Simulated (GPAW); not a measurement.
**Core-hole calculation of the Li K edge in LiAg (Pm-3m)**

Aim: the near-edge shape at the Li K edge of LiAg (Pm-3m), and what the core hole does to it.

Program: GPAW 26.7.0. Level of theory: X-ray absorption from dipole matrix elements to empty bands, plane-wave PAW LDA. Results are calculated unless marked as measured.

### 1. Set-up

The structure is cubic, space group Pm-3m (No. 221). Conventional cell: a = 3.168 Å, b = 3.168 Å, c = 3.168 Å, α = 90.00°, β = 90.00°, γ = 90.00°. Nearest to Ag lie 8 Li at 2.74 Å. Li has 8 Ag at 2.74 Å nearest. Farther neighbours are not listed.

Coordinates:

```cif
data_structure
_symmetry_space_group_name_H-M 'P 1'
_symmetry_Int_Tables_number 1
_cell_length_a 3.1680
_cell_length_b 3.1680
_cell_length_c 3.1680
_cell_angle_alpha 90.000
_cell_angle_beta 90.000
_cell_angle_gamma 90.000
_cell_volume 31.79
loop_
_atom_site_label
_atom_site_type_symbol
_atom_site_fract_x
_atom_site_fract_y
_atom_site_fract_z
_atom_site_occupancy
Ag1 Ag 0.50000 0.50000 0.50000 1
Li2 Li 0.00000 0.00000 0.00000 1
```

### 2. The field without a hole

The ground state comes first: it tells whether the system has a gap, which decides how the excited electron is treated.

scf.py

```python
import numpy as np
from ase import Atoms
from ase.parallel import parprint, paropen
from gpaw import GPAW, PW, FermiDirac, Mixer, MixerDif, setup_paths
from gpaw.test import gen
setup_paths.insert(0, '.')
gen('Li', name='nch1s', xcname='LDA', corehole=(1, 0, 0), write_xml=True)
from gpaw.mpi import world
world.barrier()

atoms = Atoms('AgLi',
    cell=[[3.168, 0, 0],
     [0, 3.168, 0],
     [0, 0, 3.168]],
    scaled_positions=[[0.5, 0.5, 0.5],
     [0, 0, 0]],
    pbc=True)
atoms.calc = calc = GPAW(legacy_gpaw=True, mode=PW(500), xc='LDA', setups={1: 'nch1s'},
    kpts={'size': (8, 8, 8), 'gamma': True}, occupations=FermiDirac(0.05),
    charge=0, mixer=Mixer(0.1, 5, 50), maxiter=150,
    convergence={'density': 0.0001}, txt='scf.txt')
energy = atoms.get_potential_energy() + calc.get_reference_energy()
ef = calc.get_fermi_level()
out = dict(energy=energy, fermi=ef, forces=atoms.get_forces().tolist())
parprint(f'all-electron energy {energy:.4f} eV, Fermi level {ef:.4f} eV')
ev = np.array([[calc.get_eigenvalues(k, s) for k in range(len(calc.get_ibz_k_points()))] for s in range(calc.get_number_of_spins())])
out['homo'], out['lumo'], out['counts'] = ev[ev < ef].max(), ev[ev > ef].min(), sorted(set((ev < ef).sum((0, 2)).tolist()))
out['filled'] = (ev[:, 0] < ef).sum(1).tolist()
import json
with paropen('out.json', 'w') as f:
    json.dump(out, f)
```

On the command line:

```sh
$ OMP_NUM_THREADS=1 mpirun -n 4 gpaw python scf.py
```

Numbers of over 12 decimals in the logs are rounded to 6 here.

What it wrote:

```text
Input parameters:
  convergence: {density: 0.0001}
  kpts: {gamma: True,
         size: (8, 8, 8)}
  maxiter: 150
  mixer: {backend: pulay,
          beta: 0.1,
          method: separate,
          nmaxold: 5,
          weight: 50}
  mode: {ecut: 500.0,
         name: pw}
  occupations: {fixmagmom: False,
                name: fermi-dirac,
                width: 0.05}
  setups: {1: nch1s}

Initialize ...

[... PAW data sets ...]

Reference energy: -144664.141058  # eV

Spin-paired calculation

[... convergence settings ...]
Symmetries present (total): 48
  [... symmetry matrices ...]

512 k-points: 8 x 8 x 8 Monkhorst-Pack grid + [1/16,1/16,1/16]
35 k-points in the irreducible part of the Brillouin zone
       k-points in crystal coordinates                weights
   0:     0.00000000    0.00000000    0.00000000          1/512
   1:     0.12500000    0.00000000    0.00000000          6/512
   2:     0.12500000    0.12500000    0.00000000         12/512
   3:     0.12500000    0.12500000    0.12500000          8/512
   4:     0.25000000    0.00000000    0.00000000          6/512
   5:     0.25000000    0.12500000    0.00000000         24/512
   6:     0.25000000    0.12500000    0.12500000         24/512
   7:     0.25000000    0.25000000    0.00000000         12/512
   8:     0.25000000    0.25000000    0.12500000         24/512
   9:     0.25000000    0.25000000    0.25000000          8/512
          ...
  34:     0.50000000    0.50000000    0.50000000          1/512

Wave functions: Plane wave expansion
  Cutoff energy: 500.000 eV
  Number of coefficients (min, max): 784, 840
  Pulay-stress correction: 0.000000 eV/Ang^3 (de/decut=0.000000)
  Using FFTW library
  Wavefunction extrapolation:
    Improved wavefunction reuse through dual PAW basis

Occupation numbers: Fermi-Dirac:
  width: 0.0500  # eV

Eigensolver
   Davidson(niter=2)

Densities:
  Coarse grid: 18*18*18 grid
  Fine grid: 36*36*36 grid
  Total Charge: 0.000000

Density mixing:
  Method: separate
  Backend: pulay
  Linear mixing parameter: 0.1
  old densities: 5
  Width of damping distribution: 1.1
  Damping of long wavelength oscillations: 50

[... Hamiltonian set-up ...]
Number of atoms: 2
Number of atomic orbitals: 16
Number of bands in calculation: 15
Number of valence electrons: 18
Bands to converge: occupied

... initialized

Initializing position-dependent things.

Density initialized from atomic densities
Creating initial wave functions:
  15 bands from LCAO basis set

Positions:
   0 Ag     1.584000    1.584000    1.584000    ( 0.0000,  0.0000,  0.0000)
   1 Li     0.000000    0.000000    0.000000    ( 0.0000,  0.0000,  0.0000)

Unit cell:
           periodic     x           y           z      points  spacing
  1. axis:    yes    3.168000    0.000000    0.000000    18     0.1760
  2. axis:    yes    0.000000    3.168000    0.000000    18     0.1760
  3. axis:    yes    0.000000    0.000000    3.168000    18     0.1760

  Lengths:   3.168000   3.168000   3.168000
  Angles:   90.000000  90.000000  90.000000

Effective grid spacing dv^(1/3) = 0.1760

iter:   1    -7.282665
iter:   2    -6.756964   -1.98  -1.27
iter:   3    -6.401292   -2.08  -1.43
iter:   4    -6.388690   -3.52  -1.86
iter:   5    -6.373642   -3.18  -2.00
iter:   6    -6.373339   -4.46  -2.86
iter:   7    -6.373422c  -5.24  -3.04
iter:   8    -6.373239c  -5.32  -3.04
iter:   9    -6.373237c  -6.52  -4.01c
iter:  10    -6.373238c  -7.25  -4.37c
iter:  11    -6.373238c  -7.60c -4.75c

Converged after 11 iterations.

Dipole moment: (0.000000, 0.000000, 0.000000) |e|*Ang

Energy contributions relative to reference atoms: (reference = -144664.141058)

Kinetic:         -3.880525
Potential:       +2.455065
External:        +0.000000
XC:              -5.120313
Entropy (-ST):   -0.003135
Local:           +0.174102
SIC:             +0.000000
--------------------------
Free energy:     -6.374806
Extrapolated:    -6.373238

Showing only first 2 kpts
 Kpt  Band  Eigenvalues  Occupancy
  0     7      0.73211    2.00000
  0     8      0.73211    2.00000
  0     9     11.35161    0.00000
  0    10     11.35161    0.00000

  1     7      0.64728    2.00000
  1     8      0.73936    2.00000
  1     9      9.96747    0.00000
  1    10     11.70389    0.00000

Fermi level: 4.48689

No gap
No difference between direct/indirect transitions

Forces in eV/Ang:
  0 Ag    0.00000    0.00000    0.00000
  1 Li    0.00000    0.00000    0.00000
Scalar-relativistic atomic LDA calculation for Li (Lithium, Z=3)
Core hole in 1s state (1s occupation: 2.0)
300 radial gridpoints.
|------------------------------------------------|
|------------------------------------------------|
[... the atom generator's iteration count ...]

Energy contributions:
-------------------------
Kinetic:       +7.239206
XC:            -1.652020
Potential:    -12.922674
-------------------------
Total:         -7.335488

state      eigenvalue         ekin         rmax
-----------------------------------------------
1s^2.0 :    -1.878344     3.502985        0.365
2s^1.0 :    -0.105610     0.233235        3.124
2p^0.0 :    -0.041382     0.137004        3.898
-----------------------------------------------
(units: Bohr and Hartree)

Generating PAW setup
Kinetic energy of the core from tauc = 7.006868
Cutoffs:
rc(s)=2.000
rc(p)=2.000
rc(d)=2.000
rc(vbar)=1.800
rc(comp)=2.000
rc(nct)=2.000

Kinetic energy of the core states: 7.005971
Charge: 0.0
Core electrons: 2.0
Valence electrons: 1.0
Pseudo-core charge: 0.168869
Shape function alpha=2.500
Pseudo-electron charge 1.164086
state    eigenvalue         norm
--------------------------------
2s(1) :    -0.105610     0.995217
*s    :     0.894390
2p(0) :    -0.041382     0.995581
*p    :     0.958618
*d    :     0.000000
--------------------------------

Diagonalizing with gridspacing h=0.050

state   all-electron     PAW
-------------------------------
2s:      -0.105610    -0.105589
2p:      -0.041382    -0.041286
*d:                    0.026692
*f:                    0.061621
-------------------------------
all-electron energy -144670.5143 eV, Fermi level 4.4869 eV
```

Elapsed: 3.8 s, on 4 MPI ranks of Arm Neoverse V2, shared host; peak memory 0.16 GiB.

The mesh shows no gap, so the system is treated as a metal and the core electron is put at the Fermi level (neutral cell).

### 3. Spectrum without a core hole, Li atom 2

This cheap baseline ignores the attraction of the hole: it shows the absorber's empty states as they are in the ground state. The data set with a hole of occupation 0 only carries the core orbital.

The absorber has 8 Ag at 2.74 Å and 6 Li at 3.17 Å (cube and octahedron, as in bcc, site symmetry m-3m).

xas.py

```python
import numpy as np
from ase import Atoms
from ase.parallel import parprint, paropen
from gpaw import GPAW, PW, FermiDirac, Mixer, MixerDif, setup_paths
from gpaw.test import gen
setup_paths.insert(0, '.')
gen('Li', name='nch1s', xcname='LDA', corehole=(1, 0, 0), write_xml=True)
from gpaw.mpi import world
world.barrier()

atoms = Atoms('AgLi',
    cell=[[3.168, 0, 0],
     [0, 3.168, 0],
     [0, 0, 3.168]],
    scaled_positions=[[0.5, 0.5, 0.5],
     [0, 0, 0]],
    pbc=True)
atoms.calc = calc = GPAW(legacy_gpaw=True, mode=PW(500), xc='LDA', setups={1: 'nch1s'},
    kpts={'size': (11, 11, 11), 'gamma': True}, occupations=FermiDirac(0.1),
    charge=0, mixer=Mixer(0.1, 5, 50), maxiter=150,
    convergence={'density': 0.0001}, txt='scf.txt')
energy = atoms.get_potential_energy() + calc.get_reference_energy()
ef = calc.get_fermi_level()
out = dict(energy=energy, fermi=ef, forces=atoms.get_forces().tolist())
parprint(f'all-electron energy {energy:.4f} eV, Fermi level {ef:.4f} eV')
ev = np.array([[calc.get_eigenvalues(k, s) for k in range(len(calc.get_ibz_k_points()))] for s in range(calc.get_number_of_spins())])
out['homo'], out['lumo'], out['counts'] = ev[ev < ef].max(), ev[ev > ef].min(), sorted(set((ev < ef).sum((0, 2)).tolist()))
out['filled'] = (ev[:, 0] < ef).sum(1).tolist()

from ase.units import Ha
from gpaw.xas import dipole_matrix_elements
nb = int(calc.get_number_of_electrons() / 2) + 22
top = nb
nscf = calc.fixed_density(kpts={'size': (10, 10, 10), 'gamma': True},
    convergence={'eigenstates': 1.0}, txt='nscf.txt')
nscf.diagonalize_full_hamiltonian(nbands=nb)
cell = atoms.cell.array
ops = [cell.T @ U.T @ np.linalg.inv(cell.T) for U in nscf.wfs.kd.symmetry.op_scc]
E = np.arange(-25, 34, 0.1)
fwhm = np.interp(E, [4, 25], [0.9, 3.5])
Y, X, zero, highest = 0, 0, 1e9, 1e9
for spin in range(nscf.get_number_of_spins()):
    wfs = nscf.wfs
    A = dipole_matrix_elements(wfs.setups[1])
    eps = np.zeros((wfs.kd.nibzkpts, nb))
    d = np.zeros((3, A.shape[1], wfs.kd.nibzkpts, nb), complex)
    for kpt in wfs.kpt_u:
        if kpt.s == spin and 1 in kpt.P_ani:
            eps[kpt.k] = kpt.eps_n * Ha
            d[:, :, kpt.k] = (kpt.weight * wfs.nspins / 2) ** 0.5 * np.inner(A, kpt.P_ani[1])
    world.sum(eps)
    world.sum(d)
    T = np.einsum('amkn,bmkn->abkn', d, d.conj()).real
    T = sum(np.einsum('ai,ijkn,bj->abkn', R, T, R) for R in ops) / len(ops)
    empty = eps > ef
    zero, highest = min(zero, eps[empty].min()), min(highest, eps[:, top - 1].min())
    lines = [(eps, T, empty)] if spin == 0 else lines + [(eps, T, empty)]
for eps, T, empty in lines:
    f = np.einsum('aakn->akn', T).reshape(3, -1)
    x = eps.ravel() - zero
    w = np.interp(x, E, fwhm) / 2.35482
    g = np.exp(-0.5 * ((E[:, None] - x) / w) ** 2) / (w * (2 * np.pi) ** 0.5)
    Y = Y + (f * empty.ravel()) @ g.T
    X = X + (f * ~empty.ravel()) @ g.T
out.update(E=E.round(2).tolist(), xas=Y.tolist(), xes=X.tolist(), zero=zero, valid=highest - zero, nk=len(eps), nb=nb)
for i in range(0, len(E), 10):
    parprint(f'{E[i]:7.2f}', *(f'{v:10.3e}' for v in Y[:, i]))
import json
with paropen('out.json', 'w') as f:
    json.dump(out, f)
```

On the command line:

```sh
$ OMP_NUM_THREADS=1 mpirun -n 4 gpaw python xas.py
```

What it wrote:

```text
Input parameters:
  convergence: {density: 0.0001}
  kpts: {gamma: True,
         size: (11, 11, 11)}
  maxiter: 150
  mixer: {backend: pulay,
          beta: 0.1,
          method: separate,
          nmaxold: 5,
          weight: 50}
  mode: {ecut: 500.0,
         name: pw}
  occupations: {fixmagmom: False,
                name: fermi-dirac,
                width: 0.1}
  setups: {1: nch1s}

Initialize ...

[...]
*p    :     0.958618
*d    :     0.000000
--------------------------------

Diagonalizing with gridspacing h=0.050

state   all-electron     PAW
-------------------------------
2s:      -0.105610    -0.105589
2p:      -0.041382    -0.041286
*d:                    0.026692
*f:                    0.061621
-------------------------------
all-electron energy -144670.4890 eV, Fermi level 4.5839 eV
[...]
32.00  1.865e-03  1.865e-03  1.865e-03
  33.00  1.649e-03  1.649e-03  1.649e-03
[key lines of the parts left out:]
Converged after 11 iterations.
Dipole moment: (0.000000, 0.000000, 0.000000) |e|*Ang
Free energy:     -6.357927
Fermi level: 4.58389
```

Wall time 21 s (4 MPI ranks); peak memory 0.25 GiB; 83 s of CPU time.

The Li K spectrum, Li atom 2, no core hole (energy from the lowest empty level; intensity scaled to a mean of 1 over the first 20 eV):

| E (eV) | intensity |
| --- | --- |
| -2.0 | 0.00 |
| -1.4 | 0.00 |
| -0.8 | 0.01 |
| -0.2 | 0.19 |
| 0.4 | 0.53 |
| 1.0 | 0.57 |
| 1.6 | 0.44 |
| 2.2 | 0.56 |
| 2.8 | 0.37 |
| 3.4 | 0.26 |
| 4.0 | 0.41 |
| 4.6 | 0.31 |
| 5.2 | 0.45 |
| 5.8 | 0.65 |
| 6.4 | 1.01 |
| 7.0 | 1.39 |
| 7.6 | 1.44 |
| 8.2 | 1.29 |
| 8.8 | 1.12 |
| 9.4 | 1.12 |
| 10.0 | 1.41 |
| 10.6 | 1.80 |
| 11.2 | 1.88 |
| 11.8 | 1.62 |
| 12.4 | 1.36 |
| 13.0 | 1.30 |
| 13.6 | 1.35 |
| 14.2 | 1.38 |
| 14.8 | 1.35 |
| 15.4 | 1.29 |
| 16.0 | 1.21 |
| 16.6 | 1.09 |
| 17.2 | 0.96 |
| 17.8 | 0.87 |
| 18.4 | 0.81 |
| 19.0 | 0.78 |
| 19.6 | 0.74 |
| 20.2 | 0.70 |
| 20.8 | 0.68 |
| 21.4 | 0.68 |
| 22.0 | 0.69 |
| 22.6 | 0.71 |
| 23.2 | 0.73 |
| 23.8 | 0.75 |
| 24.4 | 0.79 |
| 25.0 | 0.83 |
| 25.6 | 0.87 |
| 26.2 | 0.90 |
| 26.8 | 0.89 |
| 27.4 | 0.86 |
| 28.0 | 0.81 |
| 28.6 | 0.76 |
| 29.2 | 0.72 |
| 29.8 | 0.67 |
| 30.4 | 0.63 |
| 31.0 | 0.58 |
| 31.6 | 0.53 |

Main maxima below 24 eV (height): 0.8 eV (0.61), 2.2 eV (0.56), 4.0 eV (0.41), 7.4 eV (1.45), 11.0 eV (1.90) and 14.2 eV (1.38). A K edge sees empty p states on the absorber.

The same matrix elements for filled bands give the Li K emission of Li atom 2 (ground-state approximation; energy from the lowest empty level, largest value 1):

| E (eV) | emission |
| --- | --- |
| -24.00 | 0.00 |
| -23.25 | 0.00 |
| -22.50 | 0.00 |
| -21.75 | 0.00 |
| -21.00 | 0.00 |
| -20.25 | 0.00 |
| -19.50 | 0.00 |
| -18.75 | 0.00 |
| -18.00 | 0.00 |
| -17.25 | 0.00 |
| -16.50 | 0.00 |
| -15.75 | 0.00 |
| -15.00 | 0.00 |
| -14.25 | 0.00 |
| -13.50 | 0.00 |
| -12.75 | 0.00 |
| -12.00 | 0.00 |
| -11.25 | 0.00 |
| -10.50 | 0.00 |
| -9.75 | 0.00 |
| -9.00 | 0.00 |
| -8.25 | 0.00 |
| -7.50 | 0.00 |
| -6.75 | 0.00 |
| -6.00 | 0.13 |
| -5.25 | 0.86 |
| -4.50 | 0.78 |
| -3.75 | 0.31 |
| -3.00 | 0.29 |
| -2.25 | 0.44 |
| -1.50 | 0.60 |
| -0.75 | 0.62 |
| 0.00 | 0.31 |
| 0.75 | 0.01 |
| 1.50 | 0.00 |
| 2.25 | 0.00 |
| 3.00 | 0.00 |

Emission maxima: -5.0 eV (1.00) and -1.0 eV (0.63).

### 4. Supercell without a hole, the energy reference

The photon energy needs a difference of total energies, so the cell and mesh of the coming hole run are first run without a hole.

scf.py, as its differences from that of step 2:

```diff
@@ -10,11 +10,27 @@
 
-atoms = Atoms('AgLi',
-    cell=[[3.168, 0, 0],
-     [0, 3.168, 0],
-     [0, 0, 3.168]],
-    scaled_positions=[[0.5, 0.5, 0.5],
-     [0, 0, 0]],
+atoms = Atoms('Ag9Li9',
+    cell=[[0, -6.336, 3.168],
+     [3.168, 0, 6.336],
+     [-6.336, 3.168, 0]],
+    scaled_positions=[[0.72222222, 0.38888889, 0.94444444],
+     [0.83333333, 0.83333333, 0.16666667],
+     [0.05555556, 0.72222222, 0.61111111],
+     [0.27777778, 0.61111111, 0.05555556],
+     [0.94444444, 0.27777778, 0.38888889],
+     [0.5, 0.5, 0.5],
+     [0.16666667, 0.16666667, 0.83333333],
+     [0.38888889, 0.05555556, 0.27777778],
+     [0.61111111, 0.94444444, 0.72222222],
+     [0, 0, 0],
+     [0.11111111, 0.44444444, 0.22222222],
+     [0.33333333, 0.33333333, 0.66666667],
+     [0.55555556, 0.22222222, 0.11111111],
+     [0.22222222, 0.88888889, 0.44444444],
+     [0.77777778, 0.11111111, 0.55555556],
+     [0.44444444, 0.77777778, 0.88888889],
+     [0.66666667, 0.66666667, 0.33333333],
+     [0.88888889, 0.55555556, 0.77777778]],
     pbc=True)
-atoms.calc = calc = GPAW(legacy_gpaw=True, mode=PW(500), xc='LDA', setups={1: 'nch1s'},
-    kpts={'size': (8, 8, 8), 'gamma': True}, occupations=FermiDirac(0.05),
+atoms.calc = calc = GPAW(legacy_gpaw=True, mode=PW(500), xc='LDA', setups={9: 'nch1s'},
+    kpts={'size': (4, 4, 4), 'gamma': True}, occupations=FermiDirac(0.1),
     charge=0, mixer=Mixer(0.1, 5, 50), maxiter=150,
```

On the command line:

```sh
$ OMP_NUM_THREADS=1 mpirun -n 4 gpaw python scf.py
```

What it wrote:

```text
Input parameters:
  convergence: {density: 0.0001}
  kpts: {gamma: True,
         size: (4, 4, 4)}
  maxiter: 150
  mixer: {backend: pulay,
          beta: 0.1,
          method: separate,
          nmaxold: 5,
          weight: 50}
  mode: {ecut: 500.0,
         name: pw}
  occupations: {fixmagmom: False,
                name: fermi-dirac,
                width: 0.1}
  setups: {9: nch1s}

Initialize ...

[...]
2s(1) :    -0.105610     0.995217
*s    :     0.894390
2p(0) :    -0.041382     0.995581
*p    :     0.958618
*d    :     0.000000
--------------------------------

Diagonalizing with gridspacing h=0.050

state   all-electron     PAW
-------------------------------
2s:      -0.105610    -0.105589
2p:      -0.041382    -0.041286
*d:                    0.026692
*f:                    0.061621
-------------------------------
all-electron energy -1302034.2053 eV, Fermi level 4.6367 eV
[key lines of the parts left out:]
Converged after 13 iterations.
Dipole moment: (-0.000000, 0.000000, -0.000000) |e|*Ang
Free energy:    -57.030383
Fermi level: 4.63669
```

Wall time 78 s (4 MPI ranks); peak memory 0.43 GiB; 5.2 min of CPU time.

Reference energy: -1302034.205 eV with the cores included.

(Continued in part 2 of 2.)

[Banner, clock and machine lines of the logs are left out without a mark of their own.]

[Logs are printed without paths, hosts, clocks, repeated set-up lines and the standing remarks that a program may print on its own settings, such as how far it seeks lower states.]

[Hosts, paths, dates, database ids (printed as entryN), source tags and the programs' standing remarks are cut or masked in the printed files.]

[Lists of maxima count a maximum above −3 eV only where it reaches 4 % of the highest in the window and stands out from its surroundings by 2 % of it (1.5 % where it reaches 55 %); shoulders and weaker maxima are passed over, and of the rest the first, up to two pre-edge ones and the few strongest are named.]
